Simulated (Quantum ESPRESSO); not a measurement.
# Calculated records

```
KF (Carobbiite): modes at Γ and the response to a field
1.0
    -2.57913    0.00000    2.57913
     0.00000    2.57913    2.57913
    -2.57913    2.57913    0.00000
K F
1 1
Direct
  0.00000 0.00000 0.00000
  0.50000 0.50000 0.50000
# method: DFT LDA, scalar-relativistic, plane waves, PseudoDojo norm-conserving pseudopotentials
# program: Quantum ESPRESSO 7.5
# settings of one run: cutoff 92 Ry, 8×8×8 k-mesh, fixed occupations, response threshold 1.00e-18, field response on, q point (0, 0, 0)
# notes: These are harmonic frequencies at zero temperature: anharmonic shifts and linewidths and thermal expansion are left out.
# space group after relaxation: Fm-3m
# volume per atom: 17.2 Å³
# gap on the k-mesh: 6.40 eV
# highest optical zone-centre mode (no LO-TO term): 211 cm⁻¹
# highest mode moved by the LO-TO term: 339.7 cm⁻¹
# mean high-frequency dielectric constant: 2.10
# largest Born charge in size (third of the trace): 1.15 e
# mean static dielectric constant: 5.43
# imaginary optical modes at the zone centre (no q mesh in this session): none
```

Measured cost of this study's runs, whether or not they are used above (LDA, KF, 2 atoms), on shared hosts:

| program | run | k-mesh | cutoff | hardware | runs | wall time |
| --- | --- | --- | --- | --- | --- | --- |
| Quantum ESPRESSO's pw.x | SCF | 6×6×6 | 92 Ry | 4 MPI ranks of Arm Neoverse V1 | 1 | 3.8 s |
| Quantum ESPRESSO's pw.x | cell relaxation | 8×8×8 | 110 Ry | 4 MPI ranks of Arm Neoverse V1 | 1 | 55 s |
| Quantum ESPRESSO's pw.x | SCF | 8×8×8 | 92 Ry | 4 MPI ranks of Arm Neoverse V1 | 5 | 7.4 to 8 s each |
| Quantum ESPRESSO's ph.x | phonons by linear response | 8×8×8 | 92 Ry | 4 MPI ranks of Arm Neoverse V1 | 5 | 2.1 to 2.2 min each |
| Quantum ESPRESSO's dynmat.x | zone-centre modes, IR and Raman | 8×8×8 | 92 Ry | 1 thread of Arm Neoverse V1 | 2 | 0.45 s each |

Each time is that of one step. Some steps read the files of earlier runs, which need not all be listed here.

[Host names and launcher messages were left out of these logs when they were recorded.]

[Logs are printed without paths, hosts, clocks, repeated set-up lines and the standing remarks that a program may print on its own settings, such as how far it seeks lower states.]

[Hosts, paths, dates, database ids (printed as entryN), source tags and the programs' standing remarks are cut or masked in the printed files.]
